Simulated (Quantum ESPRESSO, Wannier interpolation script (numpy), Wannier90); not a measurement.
# Ag: Hall response at cheaper and tighter settings, part 2 of 2

Aim: repeat the whole chain for Ag with tighter settings, and see what each step buys.

Quantum ESPRESSO and Wannier90; PBE, plane waves, spinors with spin–orbit coupling; Wannier interpolation.

So far. Step 7 (SCF on spinors, Quantum ESPRESSO): The run, held to time reversal, converged; its Fermi energy lies at 17.76 eV on this program's zero. Step 7 (SCF on spinors, Quantum ESPRESSO): Against the run before, the free energy moves by -176 meV an atom.

**10. The state with spin–orbit coupling, Quantum ESPRESSO**

Level of this step: PBE plane-wave DFT on spinors with spin-orbit coupling, PseudoDojo norm-conserving fully relativistic potentials (Quantum ESPRESSO).

The chain is run anew with the cutoff, the self-consistent mesh, the Wannier mesh and the top of the frozen window raised together, so their effects aren't told apart.

Input file scf.in:

```
&control
  calculation = 'scf', prefix = 'w', outdir = './tmp', pseudo_dir = './pseudo'
/
&system
  ibrav = 0, nat = 1, ntyp = 1
  ecutwfc = 82
  occupations = 'smearing', smearing = 'fd', degauss = 0.003675
  nbnd = 29
  noncolin = .true., lspinorb = .true.
/
&electrons
  conv_thr = 1e-09, mixing_beta = 0.4, mixing_mode = 'plain', electron_maxstep = 100
/
CELL_PARAMETERS angstrom
 0.00000000 2.04275000 2.04275000
 2.04275000 0.00000000 2.04275000
 2.04275000 2.04275000 0.00000000
ATOMIC_SPECIES
 Ag 1.0 Ag.upf
ATOMIC_POSITIONS crystal
 Ag 0.00000000 0.00000000 0.00000000
K_POINTS automatic
 11 11 11 0 0 0
```

Run with:

```sh
$ OMP_NUM_THREADS=1 mpirun -n 4 pw.x -nk 4 -in scf.in > scf.out
```

Log:

```text
[excerpt: banner, timings and solver notes left out]
[banner, memory and clock lines left out]
     bravais-lattice index     =            0
     lattice parameter (alat)  =       5.4592  a.u.
     unit-cell volume          =     115.0462 (a.u.)^3
     number of atoms/cell      =            1
     number of atomic types    =            1
     number of electrons       =        19.00
     number of Kohn-Sham states=           29
[...]
The total energy is F=E-TS. E is the sum of the following terms:
     one-electron contribution =    -120.19860649 Ry
     hartree contribution      =      70.91255761 Ry
     xc contribution           =     -46.34009007 Ry
     ewald contribution        =    -214.38253174 Ry
     convergence has been achieved in  14 iterations
     XML data file, charge density, pseudopotentials, collected wavefunctions
                                        0.00s GPU  (     639 calls)
                                        0.00s GPU  (     639 calls)
[key lines of the parts left out:]
!    total energy              =    -310.00886560 Ry
the Fermi energy is    17.6932 ev
```

Wall time 16 s (4 MPI ranks of Arm Neoverse V2, shared host).

Read from the output:

| Item | Value |
| --- | --- |
| Fermi energy | 17.69 eV |

The run, held to time reversal, converged; its Fermi energy lies at 17.69 eV on this program's zero.

Against the run before, the free energy moves by -25 meV an atom.

**11. Wannier90**

Wannier90 is run for this member, with no localisation steps.

Input file w.win:

```
num_wann = 18
num_bands = 38
exclude_bands = 1-8
dis_win_max = 51.84
dis_froz_max = 21.69
dis_num_iter = 100
dis_conv_tol = 1e-7
dis_mix_ratio = 0.8
num_iter = 0
conv_tol = 1e-6
conv_window = 4
num_print_cycles = 50
guiding_centres = true
spinors = true
spn_formatted = true
write_u_matrices = true
begin projections
f=0.000000,0.000000,0.000000:s;p;d
end projections
begin unit_cell_cart
ang
 0.00000000 2.04275000 2.04275000
 2.04275000 0.00000000 2.04275000
 2.04275000 2.04275000 0.00000000
end unit_cell_cart
begin atoms_frac
Ag 0.00000000 0.00000000 0.00000000
end atoms_frac
mp_grid = 7 7 7
begin kpoints
 0.0000000000 0.0000000000 0.0000000000
 0.0000000000 0.0000000000 0.1428571429
 0.0000000000 0.0000000000 0.2857142857
 ... (the rest of the uniform mesh)
end kpoints
```

Run with:

```sh
$ OMP_NUM_THREADS=1 mpirun -n 4 wannier90.x w > wannier90.out
```

Log:

```text
[excerpt: banners, tables of k-points and intermediate centres left out]
                                    SYSTEM
                                    ------
                              Lattice Vectors (Ang)
                    a_1     0.000000   2.042750   2.042750
                    a_2     2.042750   0.000000   2.042750
                    a_3     2.042750   2.042750   0.000000
                   Unit Cell Volume:      17.04809  (Ang^3)
                        Reciprocal-Space Vectors (Ang^-1)
                    b_1    -1.537923   1.537923   1.537923
[...]
 All done: wannier90 exiting
```

This step gave:

* gauge-invariant spread: 14.21 Å²
* diagonal spread: 3.15e-4 Å²
* off-diagonal spread: 10.90 Å²
* total spread: 25.12 Å²

Interpolated by postw90 (geninterp) along a path through the zone, the model misses the run's bands near the Fermi energy by 77 meV r.m.s. (124 meV at most).

**12. Sums over the zone**

The same sums are made on Wannier90's model.

Input file berry.in:

```
seed = w
model = wannier90
reduce_mesh = true
fermi_energy = 17.69325
temperature = 300
threads = 4
electrons = 11
meshes = 42 42 42  91 91 91  133 133 133
outer_window = 9.47 51.84
frozen_window = 9.47 21.69
l_leaves_out = 2  # p shells of the metals
broadening = 0.1
```

Run with:

```sh
$ python berry.py berry.in
```

Log:

```text
Wannier interpolation of Berry-phase quantities

 bands 38, functions 18, k-points 343 (7 7 7), neighbours 8
 states in the outer window: 26 to 36; frozen: 10 to 14
 subspace: Omega_I = 14.2142 A^2 [...]; least singular value of the projections 2.24e-01; [...]; share on the trial orbitals 0.9890
 total spread 25.1154 A^2
   n      centre (A)                     spread (A^2)
   1    0.0000    0.0000    0.0000     2.1700
   2    0.0000    0.0000    0.0000     2.1700
   3    0.0000    0.0000    0.0000     2.3537
   4    0.0000    0.0000    0.0000     2.3537
   5    0.0000    0.0000    0.0000     2.3537
   6    0.0000    0.0000    0.0000     2.3537
[...]
sums are averaged over 96 operations of the point group (48 with time reversal)
 Fermi level of the model for 11 electrons at 300 K: 17.4665 eV (-227 meV from the typed one)
 model ready after 4 s

 anomalous Hall conductivity at the Fermi level (S/cm)
   mesh            T = 0: yz          zx          xy    |  T: yz          zx          xy       seconds   points summed
   42   42   42          0.0         0.0         0.0  |         0.0         0.0         0.0       9.3     74088
   91   91   91          0.0         0.0         0.0  |         0.0         0.0         0.0       3.8     28812
  133  133  133          0.0         0.0         0.0  |         0.0         0.0         0.0       9.4     75460
 mesh 42 42 42: spin Hall z:xy x:yz y:zx      57.4      57.4      57.4; orbital      88.9      88.9      88.9; Nernst   0.000   0.000   0.000
 mesh 91 91 91: spin Hall z:xy x:yz y:zx      57.4      57.4      57.4; orbital      88.7      88.7      88.7; Nernst   0.000   0.000   0.000
 mesh 133 133 133: spin Hall z:xy x:yz y:zx      57.4      57.4      57.4; orbital      88.8      88.8      88.8; Nernst   0.000   0.000   0.000
 largest part removed by the averaging on the shifted mesh 42 42 42 (noise of model and mesh): ahc 0, shc 0, ohc 1

 at the Fermi level, T = 300 K: states below 11.000, density of states 0.274 /eV a cell
[...]
plasma energies xx yy zz (eV):    9.104    9.104    9.104
[...]
spin Hall conductivity ((hbar/e) S/cm); rows current, columns field
   x         0.0        0.0        0.0
             0.0        0.0       57.4
             0.0      -57.4        0.0
   y         0.0        0.0      -57.4
             0.0        0.0        0.0
            57.4        0.0        0.0
   z         0.0       57.4        0.0
           -57.4        0.0        0.0
             0.0        0.0        0.0
 orbital (atom-centred) Hall conductivity ((hbar/e) S/cm); rows current, columns field
   x         0.0        0.0        0.0
             0.0        0.0       88.8
             0.0      -88.8        0.0
   y         0.0        0.0      -88.8
             0.0        0.0        0.0
            88.8        0.0        0.0
   z         0.0       88.8        0.0
           -88.8        0.0        0.0
             0.0        0.0        0.0
[...]
done after 26 s
```

Wall time 27 s (4 threads); peak memory 0.39 GiB.

The model misses the run's bands near the Fermi energy by more than 50 meV r.m.s. or 400 meV, so its sums are not taken as properties.

Read from the output:

| Property | Result |
| --- | --- |
| least singular value of the projections | 0.2240 |
| miss along the path near the Fermi energy, r.m.s. | 0.0768 eV |
| miss along the path near the Fermi energy, largest | 0.1235 eV |

**13. Summary of results**

* comparison: none obtained

Fewer than two runs gave values that stand (843.6 eV, SCF 7×7×7, Wannier 5×5×5: the model missed its limits, 952.4 eV, SCF 9×9×9, Wannier 6×6×6: the model missed its limits and 1115.7 eV, SCF 11×11×11, Wannier 7×7×7: the model missed its limits), so the series gives no comparison.

[Logs and program files are shortened in this print: banners, set-up blocks, solver, clock and traceback lines can be left out without a mark of their own.]

[Logs are printed without paths, hosts, clocks, repeated set-up lines and the standing remarks that a program may print on its own settings, such as how far it seeks lower states.]

[Hosts, paths, dates, database ids (printed as entryN), source tags and the programs' standing remarks are cut or masked in the printed files.]

[Where a cell is said to come from a database of computed structures, the database is the Materials Project.]

[Lattice constants of own cells that a recipe calls measured were typed without a cited source.]

[This study's Quantum ESPRESSO runs used version 7.5.]
